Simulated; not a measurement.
System: YbAl3 (Pm-3m), space group Pm-3m.

```
Yb Al
1.0
     4.17945    0.00000    0.00000
     0.00000    4.17945    0.00000
     0.00000    0.00000    4.17945
Yb Al
1 3
Direct
  0.00000 0.00000 0.00000
  0.00000 0.50000 0.50000
  0.50000 0.50000 0.00000
  0.50000 0.00000 0.50000
```

Method: DFT PBEsol, scalar-relativistic, plane waves, PAW. Settings: cutoff 420 eV, 6×6×6 k-mesh, Methfessel-Paxton occupations, smearing width 0.2 eV, 8×8×8 scattering mesh, 2×2×2 q-mesh. The resistivity is not converged: the component that moves most changes by 55 % between the two finest meshes at 300 K.

Phonon-limited, linearised Boltzmann equation on a 8x8x8 mesh.

Q: Predict the resistivity against temperature.

Above the Debye range the phonon population grows as T, and so does the scattering: the resistivity is close to linear in T. The resistivity, along x is 9.88 μΩ cm at 300 K, going as T^1.1 above 200 K.

Table of resistivity, along x by temperature:

| temperature (K) | resistivity, along x (μΩ cm) |
| --- | --- |
| 20 | 0.00934 |
| 50 | 0.386 |
| 77 | 1.18 |
| 100 | 2.04 |
| 150 | 4.13 |
| 200 | 6.12 |
| 300 | 9.88 |
| 400 | 13.4 |
| 600 | 20.5 |
| 800 | 27.3 |

Measured cost: 2.5 min on 4 threads of Arm Neoverse V2, shared host (DFPT phonons and electron-phonon coupling, PBEsol, YbAl3, 4 atoms, k-mesh 6×6×6, cutoff 420 eV, q-mesh 2×2×2, dense mesh 8×8×8).

[Logs are printed without paths, hosts, clocks, repeated set-up lines and the standing remarks that a program may print on its own settings, such as how far it seeks lower states.]

[Hosts, paths, dates, database ids (printed as entryN), source tags and the programs' standing remarks are cut or masked in the printed files.]
